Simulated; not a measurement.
HfB (Fm-3m), space group Fm-3m: partial phonon density of states against wavenumber.

Level of theory: DFT PBEsol, scalar-relativistic, plane waves, PAW. Settings: cutoff 420 eV, 16×16×16 k-mesh, 2×2×2 q-mesh, Methfessel-Paxton occupations, smearing width 0.15 eV. With no gap, or one that is small against the smearing, the frequencies hang on the k mesh and the smearing, most of all near Kohn anomalies. The phonon runs are without spin polarisation, although the cell has an odd electron count. Spin-orbit coupling is left out, which can matter for the heavy elements here.

The partial phonon density of states has structure finer than the step of the table below, so its rows give means over 25 cm⁻¹, whole bins alone (the curve runs from -10 to 602 cm⁻¹). Peaks (cm⁻¹: height): B 471.3: 0.0862; Hf 147.9: 0.0883.

Phonopy on the run's constants, 21x21x21 mesh, Gaussian sigma 4.4 cm-1. Interpolated from a 2×2×2 q mesh, rough between the solved points. Partial phonon density of states against wavenumber; means over each step; values in 1/cm⁻¹/cell:

| wavenumber (cm⁻¹) | B | Hf |
| --- | --- | --- |
| 25 | 2.7e-5 | 4.9e-4 |
| 50 | 1.1e-4 | 0.00194 |
| 75 | 2.4e-4 | 0.00511 |
| 100 | 4.8e-4 | 0.0128 |
| 125 | 8.7e-4 | 0.0382 |
| 150 | 4.7e-4 | 0.0582 |
| 175 | 8.5e-6 | 9.5e-4 |
| 200 | 0 | 0 |
| 225 | 0 | 0 |
| 250 | 0 | 0 |
| 275 | 0 | 0 |
| 300 | 0 | 0 |
| 325 | 0 | 0 |
| 350 | 0 | 0 |
| 375 | 0 | 0 |
| 400 | 0 | 0 |
| 425 | 0 | 0 |
| 450 | 0.00501 | 9.8e-5 |
| 475 | 0.0600 | 0.00134 |
| 500 | 0.0322 | 4.9e-4 |
| 525 | 0.0131 | 1.8e-4 |
| 550 | 0.00602 | 8.6e-5 |
| 575 | 0.00134 | 1.9e-5 |

**Question.** Describe the result.

The top quarter of the spectrum is 98 % motion of B, the lightest element. The partial phonon density of states (B) has its highest peak at 471 cm⁻¹.

Run time: 36 s on 4 threads of Intel Xeon 6975P-C (Granite Rapids), shared host (DFPT phonons, PBEsol, HfB, 2 atoms, k-mesh 16×16×16, cutoff 420 eV, q-mesh 2×2×2).

[Hosts, paths, dates, database ids (printed as entryN), source tags and the programs' standing remarks are cut or masked in the printed files.]
